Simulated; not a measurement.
# AlN (F-43m): N_Al, q = 0

One charge state (0) of a antisite in AlN (F-43m), run in a cell of 54 host atoms with 1 Al taken out and 1 N put in.

Program: an electronic-structure code. Level of theory: plane-wave PAW DFT, r2SCAN and PBEsol; relaxation and single points of a defect supercell. Results are calculated unless marked as measured.

This is a report of a sequence of runs, with most program output left out.

### Step 1. Set-up

The cell holds 54 atoms: 26 Al and 28 N. Its edges and angles: a = 9.270 Å, b = 9.270 Å, c = 9.270 Å, α = 60.0°, β = 60.0°, γ = 60.0°. It derives from AlN (space group F-43m). Nearest the centre at fractional (0.333, 0.667, 0.667): N35 at 0.00 Å, N30 at 1.89 Å, N34 at 1.89 Å, N18 at 1.89 Å, N36 at 1.89 Å, Al25 at 3.09 Å, Al17 at 3.09 Å, Al5 at 3.09 Å.

Structure file:

```xyz
54
Lattice="0.0000 6.5546 6.5546 6.5546 0.0000 6.5546 6.5546 6.5546 0.0000" Properties=species:S:1:pos:R:3 pbc="T T T"
Al    0.0000    0.0000    0.0000
N     1.0924    1.0924    1.0924
Al    2.1849    2.1849    0.0000
N     3.2773    3.2773    1.0924
Al    4.3698    4.3698    0.0000
N     5.4622    5.4622    1.0924
Al    2.1849    0.0000    2.1849
N     3.2773    1.0924    3.2773
Al    4.3698    2.1849    2.1849
N     5.4622    3.2773    3.2773
Al    6.5546    4.3698    2.1849
N     7.6471    5.4622    3.2773
Al    4.3698    0.0000    4.3698
N     5.4622    1.0924    5.4622
Al    6.5546    2.1849    4.3698
N     7.6471    3.2773    5.4622
Al    8.7395    4.3698    4.3698
N     9.8320    5.4622    5.4622
Al    0.0000    2.1849    2.1849
N     1.0924    3.2773    3.2773
Al    2.1849    4.3698    2.1849
N     3.2773    5.4622    3.2773
Al    4.3698    6.5546    2.1849
N     5.4622    7.6471    3.2773
Al    2.1849    2.1849    4.3698
N     3.2773    3.2773    5.4622
Al    4.3698    4.3698    4.3698
N     5.4622    5.4622    5.4622
Al    6.5546    6.5546    4.3698
N     7.6471    7.6471    5.4622
Al    4.3698    2.1849    6.5546
N     5.4622    3.2773    7.6471
Al    6.5546    4.3698    6.5546
N     7.6471    5.4622    7.6471
N     8.7395    6.5546    6.5546
N     9.8320    7.6471    7.6471
Al    0.0000    4.3698    4.3698
N     1.0924    5.4622    5.4622
Al    2.1849    6.5546    4.3698
N     3.2773    7.6471    5.4622
Al    4.3698    8.7395    4.3698
N     5.4622    9.8320    5.4622
Al    2.1849    4.3698    6.5546
N     3.2773    5.4622    7.6471
Al    4.3698    6.5546    6.5546
N     5.4622    7.6471    7.6471
Al    6.5546    8.7395    6.5546
N     7.6471    9.8320    7.6471
Al    4.3698    4.3698    8.7395
N     5.4622    5.4622    9.8320
Al    6.5546    6.5546    8.7395
N     7.6471    7.6471    9.8320
Al    8.7395    8.7395    8.7395
N     9.8320    9.8320    9.8320
```

The host's dielectric constants go in as inputs: 4.64 for the electrons alone, 8.52 with the ions, computed on the host (DFPT, PBEsol, on the r2SCAN cell), and a cell off the functional's own equilibrium shifts the ionic part.

The cell's shortest repeat is 9.3 Å.

### Step 2. Geometry, r2SCAN

Random displacements of about 0.05 Å break the site symmetry at the start, so that the relaxation can reach a distorted minimum if there is one. Forces are taken at one point at (¼, ¼, ¼).

Input file q0.relax/input.yaml:

```yaml
crystal:
  lattice:
    - [0.0, 2.18487925, 2.18487925]
    - [2.18487925, 0.0, 2.18487925]
    - [2.18487925, 2.18487925, 0.0]
  atoms:
    - { symbol: Al, position: [0.0, 0.0, 0.0] }
    - { symbol: "N", position: [0.25, 0.25, 0.25] }
  supercell: [3, 3, 3]
  defects: [{ substitution: { at: 34, symbol: "N" } }]
basis:
  ecutwfc: 500
  xc_grid: 2
hamiltonian:
  xc: r2scan
kpoints:
  mp_grid: { grid: [1, 1, 1], shift: [0.25, 0.25, 0.25] }
scf:
  occupations: { method: fixed }
  max_iter: 80
output:
  forces: true
  charged_corrections: { epsilon: 4.64, static_epsilon: 8.52 }
relax:
  f_tol: 0.02
  max_steps: 80
  random_displacement: { amplitude: 0.05, seed: 2583 }
checkpoint:
  write: "../q0.relax.run"
  compress: false
  write_wavefunctions: true
  write_every: 100000
```

Command:

```bash
$ dft run input.yaml --threads 4 --pin off --max-ram 7536MiB --backend cpu --events-out ev --progress --plain --runs-dir out
```

Wall time 2 min (4 threads of Arm Neoverse V1, shared host); peak memory 1.2 GiB; 7.9 min of CPU time.

The steps of the relaxation:

```
step  energy less that of the first step (eV)  largest force component (eV/Å)
   1                                   0.0000                          1.9872
   2                                  -1.0738                          1.0917
   3                                  -1.5888                          0.7593
   4                                  -1.7974                          1.1770
   5                                  -1.7953                          0.9600
   6                                  -1.8687                          0.2109
   7                                  -1.8808                          0.1092
   8                                  -1.8866                          0.1744
   9                                  -1.9027                          0.4073
  10                                  -1.9343                          0.7514
  11                                  -2.0023                          1.0819
  12                                  -2.1102                          0.2952
  13                                  -2.1137                          0.1010
  14                                  -2.1170                          0.0237
  15                                  -2.1171                          0.0031
```

Relaxation step 5 was tried and not accepted.

The atoms that moved most (Å, from the sites as typed, ahead of the random displacement, the mean shift of all atoms taken out):

```
atom      dx      dy      dz  length
 N35   0.234   0.233   0.234   0.405
 N36  -0.118  -0.118  -0.118   0.204
 N34  -0.079  -0.079   0.131   0.172
 N18   0.130  -0.079  -0.079   0.172
 N30  -0.079   0.130  -0.079   0.172
Al23   0.042  -0.090   0.042   0.108
Al53  -0.089   0.042   0.042   0.107
Al31   0.042   0.042  -0.089   0.107
```

The largest force component ends at 0.0031 eV/Å, within the tolerance of 0.02 eV/Å. The energy fell by 2.12 eV, counted from the randomly displaced start.

Neighbours of N35 at the end:

```
atom  distance (Å)
 N36         1.283
 N30         2.220
 N18         2.220
 N34         2.220
Al23         2.837
Al31         2.837
Al53         2.838
 Al5         3.128
Al21         3.128
Al47         3.128
Al25         3.128
Al51         3.128
Al13         3.128
```

Among the atoms that came to bonding distance: N36–N35 1.28 Å (from 1.89).

### Step 3. Single point

Defect states can disperse in a cell of this size, so the energy is taken again at a 2×2×2 shifted mesh, on the relaxed structure. This run also reports how far each state near the gap is spread.

The sampling is now a 2×2×2 shifted mesh.

Input file q0.point/input.yaml:

```yaml
crystal:
  checkpoint: "../q0.relax.run"
  host: checkpoint
basis:
  ecutwfc: 500
  xc_grid: 2
hamiltonian:
  xc: r2scan
kpoints:
  mp_grid: { grid: [2, 2, 2], shift: [0.5, 0.5, 0.5] }
scf:
  occupations: { method: fermi_dirac, width: 0.01 }
  max_iter: 80
output:
  forces: true
  eigenvalues: true
  charged_corrections:
    epsilon: 4.64
    static_epsilon: 8.52
    defect_position: [0.333333, 0.666667, 0.666667]
  eigenstates: { localisation: true }
  populations: true
  band_densities: [{ bands: [v1, v1] }, { bands: [c1, c1] }]
  write_density: true
  write_potential: true
  volumetric_format: npy
checkpoint:
  read: "../q0.relax.run"
  write: "../q0.point.run"
  compress: false
  write_wavefunctions: false
  write_every: 100000
```

It took 48 s on 4 threads; peak memory 2.5 GiB.

Under r2SCAN at a 2×2×2 shifted mesh the largest force component on this structure is 0.16 eV/Å, so it isn't at rest in these settings.

States next to the filling edge at the first k-point, on the run's own zero (eigenstates.tsv). The participation number counts the atoms that a state is spread over, of 54; bands count from 0.

```
spin  band  energy (eV)  occupation  participation  largest share on  share
both   103        6.264        2.00           19.9               N34   0.09
both   104        6.382        2.00           23.7               N16   0.09
both   105        6.383        2.00           23.7               N28   0.08
both   106        7.029        2.00            9.1               N30   0.23
both   107        7.029        2.00            9.1               N34   0.22
both   108        7.632        2.00            6.8               N18   0.20
both   109        9.626        0.00            5.0               N35   0.38
both   110        9.626        0.00            5.0               N35   0.38
both   111       11.649        0.00           47.0              Al23   0.03
both   112       11.879        0.00           47.8              Al11   0.04
both   113       11.880        0.00           47.8              Al15   0.04
```

Under r2SCAN at the first k-point of a 2×2×2 shifted mesh, the highest filled state is spread over 7 of 54 atoms, and the lowest empty one, 1.99 eV above it, is spread over 5 of 54 atoms.

Valence electrons by atom (Löwdin), nearest atoms first, with the excess over far atoms of the same element, which can also hold differences between inequivalent host sites (the log counts sites from 0):

```
atom  distance from the centre (Å)  electrons  excess
 N35                          0.40      4.922  -1.139
 N36                          1.69      5.462  -0.599
 N34                          2.06      5.925  -0.135
 N18                          2.06      5.925  -0.135
 N30                          2.06      5.925  -0.135
Al33                          3.06      1.869  -0.002
Al17                          3.06      1.869  -0.002
Al29                          3.06      1.869  -0.001
```

Smooth density of the highest filled band in the ac plane at fractional y = 0.667, through the centre, with atoms of Al and N within 0.45 Å of it.

Ten steps, logarithmic in the rise over the least value, from '_' (0.00 Å⁻³) to '@' (0.53 Å⁻³), each cell a mean:
```
____________________________________________________
____....______________________________________......
..__..::..____________________________________..::::
::__--==--..__________________________________..::::
::..==++==..__..__..::....______________________..::
..__--++++::::++==::----..________________..______..
____::====::::##%%**::--::__________________________
____..::--::..**@@@@**::..__________________________
______..::::__--**%%##==..__________________________
________......__::==++--..__________________________
__________..............____________________________
____________....::--====--::..______________________
______________..::--++**++--::..____________________
________________..::--====--::..____________________
______________________......________________________
______________________..::::..______________________
______________________..::::::..____________________
________________________..::::....__________________
____________________________..______....____________
____________________....____________....____________
______________________....__________....____________
__________________________________________....______
__________________________________________......____
____________________________________________....____
```
Columns run along a (9.3 Å), rows up along c (9.3 Å). Atoms in or near the plane, at fractional coordinates: Al at (0.00, 0.00), Al at (0.00, 0.33), Al at (0.00, 0.67), Al at (0.33, 0.01), Al at (0.33, 0.34), N at (0.35, 0.68), Al at (0.67, 0.00), Al at (0.67, 0.33), Al at (0.68, 0.66).

Smooth density of the lowest empty band in the ac plane at fractional y = 0.667, through the centre, with atoms of Al and N within 0.45 Å of it.

Ten steps, logarithmic in the rise over the least value, from '0' (0.00 Å⁻³) to '9' (0.70 Å⁻³), each cell a mean:
```
00000000001100000000000000
00000000123221000000000011
00000000134322100000000111
10121122124432210000000011
10232145523543321000000011
10233147873444331000000001
00122037997333331000000000
00011003689731221000000000
00000000269851011000000000
00000000035642000000000000
00000000001221000000000000
00000000012210000000000000
00000000013331000000000000
00000000001232100000000000
00000000000000000000000000
00000000000111000000000000
00000000000111110000000000
00000000000011110000000000
00000000000000000000000000
00000000000000000000000000
00000000000000000000000000
00000000000000000000000000
00000000000000000000000000
00000000000000000000000000
```
Columns run along a (9.3 Å), rows up along c (9.3 Å). Atoms in or near the plane, at fractional coordinates: Al at (0.00, 0.00), Al at (0.00, 0.33), Al at (0.00, 0.67), Al at (0.33, 0.01), Al at (0.33, 0.34), N at (0.35, 0.68), Al at (0.67, 0.00), Al at (0.67, 0.33), Al at (0.68, 0.66).

Electrostatic potential energy in the ac plane at fractional y = 0.667, through the centre, with atoms of Al and N within 0.45 Å of it. With pseudopotentials it is smooth inside the atoms' cores, unlike the true potential.

Ten even steps from '0' (-10 eV) to '9' (12 eV), each cell a mean:
```
53158851230278731441378622
11158875100268873110378862
54578988654578887644578887
87789998876678888876788888
76479997651167766773278666
35569994010016521354147411
22589993000026500114567313
63279996000167612541587414
53158999610278731451278621
11148999986789873110168863
54468999999999987532478887
87678888999999888875678888
76347765788788766774267656
35325621246557521354146411
22566612323667412224666313
62278722651478614631687415
53158851352268732441378622
11147875210268873110378862
54467888754578887544578887
87678878886788888876788888
76237654675258766773278666
36315510135126521254146411
22566513313556402214666213
62378612641478514631687415
```
Columns run along a (9.3 Å; values clipped at the 3rd and 97th percentile), rows up along c (9.3 Å). Atoms in or near the plane, at fractional coordinates: Al at (0.00, 0.00), Al at (0.00, 0.33), Al at (0.00, 0.67), Al at (0.33, 0.01), Al at (0.33, 0.34), N at (0.35, 0.68), Al at (0.67, 0.00), Al at (0.67, 0.33), Al at (0.68, 0.66).

### Step 4. Single point, PBEsol

PBEsol on the same structure is run to see how far the result rests on the functional, though not on the errors that semilocal functionals share.

Input file q0.pbesol/input.yaml:

```yaml
crystal:
  checkpoint: "../q0.relax.run"
  host: checkpoint
basis:
  ecutwfc: 420
  xc_grid: 2
hamiltonian:
  xc: pbesol
kpoints:
  mp_grid: { grid: [2, 2, 2], shift: [0.5, 0.5, 0.5] }
scf:
  occupations: { method: fermi_dirac, width: 0.01 }
  max_iter: 80
output:
  forces: true
  eigenvalues: true
  charged_corrections:
    epsilon: 4.64
    static_epsilon: 8.52
    defect_position: [0.333333, 0.666667, 0.666667]
checkpoint:
  write: "../q0.pbesol.run"
  compress: false
  write_wavefunctions: false
  write_every: 100000
```

It took 17 s on 4 threads; peak memory 1.8 GiB.

Under PBEsol at a 2×2×2 shifted mesh the largest force component on this structure is 0.25 eV/Å, so it isn't at rest in these settings. Filled and empty levels lie 1.10 eV apart.

From the caveats of place-levels on the r2SCAN run of this state at a 2×2×2 shifted mesh, each cut to its opening words:

- charge 0: its alignment with the host at atomic sites is doubtful: the mean over the far sites moves by +0.0650 eV from their farther parts to their nearer, more than [...]
- charge 0: its sublattices stand up to 0.0059 Å off the host's, which by the two runs' forces adds about -0.02 eV to its energy against the host's, and moves the band [...]

At this level the gap is 1.10 eV on the k-mesh of the self-consistent run, which can miss the band edges.

### Step 5. Outcome

```
charge                                                                 : 0
total moment                                                           : none, the run has no spin polarisation
energy gained in the first finished relaxation of this state as set up : 2.12 eV, from the randomly displaced start
largest displacement from the ideal sites (r2SCAN)                     : 0.40 Å
neighbours of N35 (r2SCAN)                                             : N 1.28, N 2.22, N 2.22, N 2.22, Al 2.84, Al 2.84, Al 2.84 Å
move of N35 off its site                                               : 0.40 Å
highest filled state at the first k-point                              : spread over 7 of 54 atoms
lowest empty state at the first k-point                                : 1.99 eV above it, spread over 5 of 54 atoms
```

**Reading.** At charge 0 the cell relaxes by 2.12 eV from its start (a figure that depends in part on that start) in its first finished relaxation; after the last one (r2SCAN) atoms stand up to 0.40 Å from the ideal sites; at the first k-point the highest filled state is spread over 7 of 54 atoms and the lowest empty one lies 1.99 eV above it. place-levels (r2SCAN) holds charge 0 at 0 μB, and puts (0/−1) at 2.60 eV above the valence top, with a gap of 3.93 eV. The energy fell by 2.117 eV from the randomly displaced start; against the sites as typed, N35 ends farthest off, by 0.40 Å, once the mean shift is taken out. Under r2SCAN at a 2×2×2 shifted mesh the largest force component on this structure is 0.16 eV/Å, so it isn't at rest in these settings. Keep in mind: r2SCAN makes the gap too small and tends to spread out bound carriers; force components of up to 0.16 eV/Å remain in a run at the final settings.

[Logs are printed without paths, hosts, clocks, repeated set-up lines and the standing remarks that a program may print on its own settings, such as how far it seeks lower states.]

[Hosts, paths, dates, database ids (printed as entryN), source tags and the programs' standing remarks are cut or masked in the printed files.]

[A defect's name tells the site on which it was built; relaxed atoms can leave that site.]

[For some hosts the program warned that the k-mesh of the response run may be too coarse for force constants and the static dielectric constant; such warnings are not shown here.]
